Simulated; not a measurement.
# Starting-point dependence of the GW gap of FeS2 (Marcasite), part 2 of 2

How much of the starting functional survives in the G0W0 gap of FeS2 (Marcasite)?

G0W0 on several functionals, plane waves, PAW. Known limits of the many-body steps: not at the basis limit; no spin polarisation; d states lean on the start; coarse k mesh.

So far. Step 2 (G0W0 on LDA): The gap on the mesh goes from 0.74 eV to 0.79 eV, a correction of +0.05 eV, though a band edge has moved to another state.

In doubt: one-shot GW on d or f shells is unsure, so the values of those runs are not to be relied on; masses and optical values from hybrid runs of this build are listed as unsure (step 4), which bears on the screening that GW takes from such a start.

## Step 3: G0W0 on PBE

The same correction from a different start measures what one shot leaves open.

This step: G0W0 on PBE, plane waves, PAW.

File input.yaml:

```yaml
crystal:
  lattice:
    - [4.4446, 0.0, 0.0]
    - [0.0, 5.4246, 0.0]
    - [0.0, 0.0, 3.3864]
  atoms:
    - { symbol: Fe, position: [0.0, 0.0, 0.0] }
    - { symbol: Fe, position: [0.5, 0.5, 0.5] }
    - { symbol: S, position: [0.2004, 0.3787, 0.0] }
    - { symbol: S, position: [0.7996, 0.6213, 0.0] }
    - { symbol: S, position: [0.7004, 0.1213, 0.5] }
    - { symbol: S, position: [0.2996, 0.8787, 0.5] }
kpoints:
  mp_grid: { grid: [4, 4, 4] }
hamiltonian:
  xc: pbe
scf:
  occupations: { method: fixed }
gw:
  n_empty_bands: 243
  ecut_chi: 120
  qp_bands: [v2, c2]
  qp_kpoints: band_edges
  screening: { model: contour_deformation }
```

Launch:

```bash
$ dft run input.yaml --threads 3 --pin off --max-ram 92160MiB --backend cuda --events-out ev --progress --plain --runs-dir out --devices 1 --max-vram 13GiB
```

Numbers of over 12 decimals in the logs are rounded to 6 here.

The program printed:

```text
GPUs: using 1 of 1 available (devices: 1).
[...]
GPU FFT provider: cuFFT
GPU libraries: cuBLAS 13.8.2, cuFFT 12.4.0, cuSOLVER 12.3.4
Crystal: 6 atoms, lattice volume = 81.647 Å³
Basis set: ecut = 420 eV, 1607 PW (Γ)
Bands: 34, of which v1, the nominal top of the filled ones, is band 28 counted from 1 (27 counted from 0)
Symmetry: 8 space group operations
[...]
k-points: 27 of 64
[...]
GPU buffer pool allocated for 28800 grid points (all kernels)
[...]
SCF iter   1: F=—  HF=-12572.392679 eV  |F-HF|=—  |Δ(HF+E_count)|=         —  Δρ=5.94e-3  dr2=8.93e-3  ethr=1.77e-3  ⟨swp⟩=4.8  Hψ=3294  notcnv=0  defer=95
[...]
SCF iter   8: F=-12572.389823 eV  HF=-12572.389824 eV  |F-HF|=1.53e-8  |Δ(HF+E_count)|=   2.98e-9  Δρ=5.21e-6  dr2=2.09e-8  ethr=1.79e-10  ⟨swp⟩=7.3  Hψ=3002  notcnv=0
SCF 1 converged in 8 iterations: F = -12572.389823 eV  dr2 = 2.09e-8
[...]
NSCF: frozen V_eff on 27 k-points, pencils in batches of 32, up to order 136
[...]
NSCF: frozen V_eff on 27 k-points
G₀W₀ screening: q 1/27
[... further progress lines ...]
SCF converged after 8 iterations
Free energy (F): -12572.389823 eV
[...]
Internal energy: -12572.389823 eV  (E = F + TS)
E sigma→0 (E₀):  -12572.389823 eV
Fermi energy:    12.475296 eV
[...]
--- Band table (eV; the first three rows and the last of 27) ---
  k-point 0: bands = [... 24 lower, 11.5330, 11.7610, 11.7988, 11.9841, 13.7284, 13.9242, 15.2868, 15.5766, ... 2 higher]
  k-point 1: bands = [... 24 lower, 11.5635, 11.5719, 12.3233, 12.4335, 14.0615, 14.1635, 14.2037, 14.9657, ... 2 higher]
  k-point 2: bands = [... 24 lower, 11.5951, 11.5951, 12.1182, 12.1182, 13.9590, 13.9590, 14.1581, 14.1581, ... 2 higher]
  k-point 26: bands = [... 24 lower, 11.8958, 11.8958, 12.1639, 12.1639, 14.1780, 14.1780, 14.5464, 14.5464, ... 2 higher]
[...]
0    27     11.7988   -33.7970     5.1707   -29.3383  0.6386    12.4948    12.5108  root
     0    28     11.9841   -30.6315     2.9482   -28.3790  0.6618    12.6693    12.6798  root
     0    29     13.7284   -11.6223    -3.7381   -15.5217  0.7527    13.8901    13.8897  root
     0    30     13.9242   -25.6471    -3.7120   -30.2447  0.6693    14.8353    14.8097  root
     1    27     12.3233   -33.4380     5.2311   -28.8273  0.6557    12.9338    12.9438  root
     1    28     12.4335   -33.5090     5.5453   -28.5432  0.6575    13.0040    13.0130  root
     1    29     14.0615   -23.9823    -4.2799   -29.0941  0.6716    14.9177    14.8934  root
     1    30     14.1635   -21.7924    -4.3899   -26.9086  0.6793    14.9084    14.8899  root
[...]
26    27     12.1639   -36.1849     6.7226   -30.1514  0.6334    12.8368    12.8531  root
    26    28     12.1639   -36.1849     6.7226   -30.1514  0.6334    12.8368    12.8531  root
    26    29     14.1780   -15.4124    -3.7270   -19.5476  0.7249    14.5900    14.5862  root
    26    30     14.1780   -15.4124    -3.7270   -19.5476  0.7249    14.5900    14.5862  root
```

Elapsed: 33 s, on 1 × NVIDIA H100 80GB HBM3 (shared by 6 runs) with 3 threads of AMD EPYC 7R13 (Zen 3), shared host; peak memory 1.5 GiB.

Numbers from this step:

| Property | Result |
| --- | --- |
| bands summed | 271 |
| RPA ε∞ on this mesh (eigenvalues) | 18.76, 19.77, 20.94 |
| plane waves in the screening matrix | 225 |
| q-points in the mesh | 64 |
| G0W0 gap on the mesh | 0.8479 eV |
| k of the valence top | 0.25, 0, 0.25 |
| k of the conduction bottom | 0, 0, 0 |
| starting gap on the mesh | 0.8874 eV |
| Z at the valence top | 0.6617 |
| Z at the conduction bottom | 0.7527 |
| least direct G0W0 gap on the computed points | 1.210 eV |

Against the run with 4×4×4 mesh, 243 empty bands, screening to 120 eV on LDA, the gap moves by +0.06 eV, while the start moved by +0.15 eV.

## Step 4: G0W0 on HSE06

This step: G0W0 on HSE06, plane waves, PAW.

input.yaml, as its differences from that of step 3:

```diff
@@ -15,3 +15,3 @@
 hamiltonian:
-  xc: pbe
+  xc: hse06
 scf:
```

The program printed:

```text
GPUs: using 1 of 1 available (devices: 1).
[...]
davidson cushion auto → on  (no smearing: the cushion is to keep the highest requested band from converging to the state above it; pin scf.eigensolver.cushion to override)
[...]
GPU FFT provider: cuFFT
GPU libraries: cuBLAS 13.8.2, cuFFT 12.4.0, cuSOLVER 12.3.4
Crystal: 6 atoms, lattice volume = 81.647 Å³
Basis set: ecut = 420 eV, 1607 PW (Γ)
[...]
1    29     14.3179   -16.4988    -3.1552   -20.1257  0.7737    14.7913    14.7896  root
     1    30     14.8078   -18.1223    -4.4755   -23.0247  0.7550    15.2365    15.2346  root
[...]
26    27     10.6170   -31.8514     4.9733   -28.0887  0.7198    11.8074    11.8276  root
    26    28     10.6170   -31.8514     4.9733   -28.0887  0.7198    11.8074    11.8276  root
    26    29     14.5058   -13.1761    -3.8007   -17.2448  0.7854    14.7744    14.7738  root
    26    30     14.5058   -13.1761    -3.8007   -17.2448  0.7854    14.7744    14.7738  root
[key lines of the parts left out:]
Free energy (F): -12570.660674 eV
Fermi energy:    11.508233 eV
```

The job ended after 90 s (1 × NVIDIA H100 80GB HBM3 (shared by 6 runs) with 3 threads; peak memory 1.9 GiB; 86 s of CPU time).

This step gave:

| Quantity | Value |
| --- | --- |
| bands summed | 271 |
| RPA ε∞ on this mesh (eigenvalues) | 7.909, 8.926, 9.662 |
| plane waves in the screening matrix | 225 |
| G0W0 gap on the mesh | 1.787 eV |
| k of the valence top | 0, 0, 0 |
| k of the conduction bottom | 0, 0.25, 0 |
| starting gap on the mesh | 2.413 eV |
| least direct G0W0 gap on the computed points | 1.807 eV |

Against the run with 4×4×4 mesh, 243 empty bands, screening to 120 eV on PBE, the gap moves by +0.94 eV, while the start moved by +1.53 eV.

## Step 5: The starts together

All on the 4×4×4 mesh with 243 empty bands and screening to 120 eV. Times are wall times on 1 × NVIDIA H100 80GB HBM3 (shared by 6 runs) with 3 threads of AMD EPYC 7R13 (Zen 3), shared host, good to a factor of about two.

| start | starting gap (eV) | shift (eV) | G0W0 gap (eV) | RPA ε∞ (harmonic mean) | Z (valence, conduction) | time |
| --- | --- | --- | --- | --- | --- | --- |
| LDA | 0.74 | +0.05 | 0.79 | 21.71 | 0.66, 0.75 | 45 s |
| PBE | 0.89 | −0.04 | 0.85 | 19.78 | 0.66, 0.75 | 33 s |
| HSE06 | 2.41 | −0.63 | 1.79 | 8.77 | 0.72, 0.79 | 90 s |

The parts of the quasiparticle energy at the two band edges (eV; QP = start + Σx + Σc − Vxc):

| run | edge | start | Σx | Σc | Vxc | Z | QP |
| --- | --- | --- | --- | --- | --- | --- | --- |
| LDA | valence top | 12.24 | -32.88 | 5.15 | -28.47 | 0.66 | 12.98 |
| LDA | conduction bottom | 13.45 | -11.65 | -3.81 | -15.78 | 0.75 | 13.77 |
| PBE | valence top | 12.47 | -33.14 | 5.39 | -28.32 | 0.66 | 13.04 |
| PBE | conduction bottom | 13.73 | -11.62 | -3.74 | -15.52 | 0.75 | 13.89 |
| HSE06 | valence top | 11.11 | -33.06 | 4.37 | -29.93 | 0.72 | 12.35 |
| HSE06 | conduction bottom | 13.92 | -12.50 | -3.65 | -16.37 | 0.79 | 14.14 |

For a hybrid start, Vxc holds its share of exact exchange. Where G0W0 reorders the edges (LDA, PBE and HSE06), the two states listed lie further apart at the start than the starting gap.

## Step 6: Summary of results

```json
{"G0W0@LDA": "0.79 eV (start 0.74 eV)", "G0W0@PBE": "0.85 eV (start 0.89 eV)", "G0W0@HSE06": "1.79 eV (start 2.41 eV)", "known limits": "not at the basis limit; no spin polarisation; d states lean on the start; coarse k mesh"}
```

In words: The starting gaps span 1.68 eV and the G0W0 gaps 1.00 eV. Between LDA and HSE06, 1.00 eV of the 1.68 eV survives, 60 %. HSE06 screens less than LDA (ε∞ 8.77 against 21.71). Of the 1.00 eV by which its G0W0 gap is higher, the correlation part gives +0.94 eV, and exchange with the one-particle terms, which follow the orbitals, +0.06 eV. On HSE06 the correction is negative: that start lies above its own G0W0 value. The smallest correction, −0.04 eV, is on PBE, the start nearest to reproducing itself, though another is as near within the errors. Bands and cutoff are finite, so the gap is not at the basis limit. The miss can reach some tenths of an eV and take either sign; the mesh is an error of its own. The 4×4×4 mesh is coarse for this cell (its supercell is 14 Å along the shortest edge). The RPA ε∞ on it, from the LDA start, is 21.04, 21.39 and 22.77; such meshes misread the long-range screening, most where the gap is narrow. The runs have no spin polarisation. For a closed low-spin shell that is the natural state; where a d or f shell is open it is a constraint, and the gap is then not the crystal's own. With d states at the gap, one-shot GW leans hard on its start.

[Paths, hosts, dates, memory and timing lines, banners, echoed tables and standing remarks are left out of the program output.]

[Logs are printed without paths, hosts, clocks, repeated set-up lines and the standing remarks that a program may print on its own settings, such as how far it seeks lower states.]

[Runs of the session that timed out or met a known fault of the program may be left out.]

[Cells called generated may have been cut or substituted from an entry of the Crystallography Open Database or the Materials Project.]

[Hosts, paths, dates, database ids (printed as entryN), source tags and the programs' standing remarks are cut or masked in the printed files.]
